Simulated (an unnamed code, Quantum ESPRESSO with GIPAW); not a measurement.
# BN: reducing one 11B shielding tensor by hand

The database entry behind the starting cell differs from later determinations by our own check (about 0.3 % short, minor phase), so it need not match the best structure at ambient conditions.

A GIPAW calculation (PBE, plane-wave PAW, Quantum ESPRESSO with GIPAW in a patched development version; no macroscopic shape term) gives this shielding tensor, in ppm and Cartesian axes, for one B site of BN (atom 3; BN3; site symmetry -6m2):

```
     45.52        0.00        0.00
      0.00       45.52        0.00
      0.00        0.00       83.84
```

The cell is the P6_3/mmc form of a database entry, static and at 0 K.

**Task.** Find the isotropic shielding, the principal values, span and skew, and the reduced anisotropy and asymmetry.

1. The isotropic value is a third of the trace: (45.52 + 45.52 + 83.84) / 3 = 58.3 ppm.

2. Line positions depend to first order on the symmetric part alone, (σ + σᵀ)/2, which here differs from the tensor by rounding at most. Less the isotropic value it is

```
    -12.77        0.00        0.00
      0.00      -12.77        0.00
      0.00        0.00       25.55
```

3. For this traceless matrix D, let p = tr(D²)/6 = 163.2 and q = det(D)/2 = 2084. With φ = arccos(q / p^(3/2)) / 3 = 0.00°, the eigenvalues are 2√p cos(φ + 120°·m): 25.5, -12.8 and -12.8. So σ11 = 45.5, σ22 = 45.5 and σ33 = 83.8 ppm.

4. Span Ω = σ33 − σ11 = 38.3 ppm. Skew κ = 3(σ_iso − σ22)/Ω = 1.00.

5. In the Haeberlen order, zz is the value farthest from σ_iso (83.8), yy the nearest (45.5). The reduced anisotropy is σ_zz − σ_iso = 25.5 ppm and η = (σ_yy − σ_xx)/(σ_zz − σ_iso) = 0.00. η = 0 and κ = ±1 follow from the axis through the site.

6. From the shielding alone, a static powder pattern of a rigid site is 38.3 ppm wide, with its peak 38.3 ppm from the most shielded edge; the quadrupolar coupling of this nucleus reshapes it and can swamp it.

Wall times in the study that this comes from, which may hold more runs than are used here (PBE, BN, 4 atoms, k-mesh 10×10×3, cutoff 55 Ry), all on 4 MPI ranks of Arm Neoverse V2, shared host:

| program | run | wall time |
| --- | --- | --- |
| Quantum ESPRESSO | SCF | 4.9 s |
| Quantum ESPRESSO's gipaw.x | NMR shieldings | 31 s |

Each time is that of one step. Some steps read the files of earlier runs, which need not all be listed here.

[Banner, clock, file and message-heading lines were taken out of the pw.x and gipaw.x logs.]

[Logs are printed without paths, hosts, clocks, repeated set-up lines and the standing remarks that a program may print on its own settings, such as how far it seeks lower states.]

[Hosts, paths, dates, database ids (printed as entryN), source tags and the programs' standing remarks are cut or masked in the printed files.]

[This study's Quantum ESPRESSO runs used a patched development version (8.0dev).]
